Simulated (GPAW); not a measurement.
Consider LiMoO2 (R-3m).

```xyz
4
Lattice="1.3846 0.7994 5.3498 -1.3846 0.7994 5.3498 0.0000 -1.5988 5.3498" Properties=species:S:1:pos:R:3 pbc="T T T"
Mo    0.0000    0.0000    0.0000
O     0.0000    0.0000   12.0950
O     0.0000    0.0000    3.9545
Li    0.0000    0.0000    8.0248
```

Absorber: atom 1, with 6 O at 2.12 Å (distorted octahedral, site symmetry -3m). Method: GPAW, LDA, excited-electron core hole (neutral cell), 16-atom cell with 5.5 Å between holes, 5×5×5 k points, dipole transitions, Gaussian full width 1.78 eV up to 4 eV, rising linearly to 3.5 eV at 25 eV.

What does the Mo L₃ edge look like?

Main maxima up to 30 eV above the zero (height): 2.0 eV (6.78), 15.0 eV (0.59) and 28.6 eV (0.63). At an L edge the dipole rule selects empty d (and weakly s) states on the absorber, and the strong line at the onset measures the empty part of its d band. 

The Mo L₃ spectrum (energy from the lowest empty level; intensity scaled to a mean of 1 over the first 20 eV; polarised curves are means over the symmetry-equivalent atoms):

```
E (eV)  isotropic  ε ⊥ c  ε ∥ c
  -2.0       0.00   0.00   0.00
  -1.0       0.05   0.05   0.05
   0.0       0.64   0.65   0.62
   1.0       3.68   3.53   3.98
   2.0       6.78   6.34   7.66
   3.0       3.27   3.08   3.63
   4.0       0.55   0.54   0.59
   5.0       0.11   0.12   0.08
   6.0       0.14   0.18   0.08
   7.0       0.20   0.25   0.10
   8.0       0.21   0.26   0.10
   9.0       0.25   0.29   0.15
  10.0       0.27   0.31   0.18
  11.0       0.27   0.30   0.21
  12.0       0.32   0.33   0.32
  13.0       0.44   0.44   0.42
  14.0       0.54   0.59   0.44
  15.0       0.59   0.67   0.41
  16.0       0.53   0.61   0.37
  17.0       0.42   0.46   0.33
  18.0       0.35   0.36   0.33
  19.0       0.36   0.35   0.40
  20.0       0.41   0.37   0.47
  21.0       0.44   0.40   0.51
  22.0       0.44   0.43   0.47
  23.0       0.45   0.46   0.42
  24.0       0.47   0.49   0.41
  25.0       0.50   0.52   0.46
  26.0       0.55   0.55   0.53
  27.0       0.59   0.59   0.59
  28.0       0.62   0.62   0.64
  29.0       0.62   0.61   0.66
  30.0       0.59   0.57   0.63
  31.0       0.53   0.51   0.56
  32.0       0.47   0.46   0.49
```

Only the L₃ part is meant: spin–orbit coupling of the core level isn't computed and the L₂ copy isn't added. The script folds with a Gaussian, whereas the core hole's own line is a Lorentzian, so the onset is too steep and the first peak too high. The primitive cell holds an odd number of electrons, so a spin-paired run has to come out metallic; that is right for a metal, but some such compounds are magnetic or distorted insulators. The holes are only 5.5 Å apart, so the shape is probably not converged with cell size; no larger cell was run here. The mesh is coarse (0.31 Å⁻¹ between points), so small maxima may be mesh ripples. The structure is a computed Materials Project entry and may be a hypothetical form.

What the underlying runs cost (GPAW, LDA, LiMoO2, cutoff 500 eV), all on 2 MPI ranks of Arm Neoverse V2, shared host:

| run | atoms | k-mesh | spectrum's k-mesh | empty bands | core hole | wall time |
| --- | --- | --- | --- | --- | --- | --- |
| SCF | 4 | 10×10×10 | – | – | – | 2 min |
| core-level spectrum | 16 | 5×5×5 | 5×5×5 | 108 | XCH | 9.2 min |

[Banner, clock and machine lines of the logs are left out without a mark of their own.]

[Logs are printed without paths, hosts, clocks, repeated set-up lines and the standing remarks that a program may print on its own settings, such as how far it seeks lower states.]

[Hosts, paths, dates, database ids (printed as entryN), source tags and the programs' standing remarks are cut or masked in the printed files.]

[Lists of maxima count a maximum above −3 eV only where it reaches 4 % of the highest in the window and stands out from its surroundings by 2 % of it (1.5 % where it reaches 55 %); shoulders and weaker maxima are passed over, and of the rest the first, up to two pre-edge ones and the few strongest are named.]
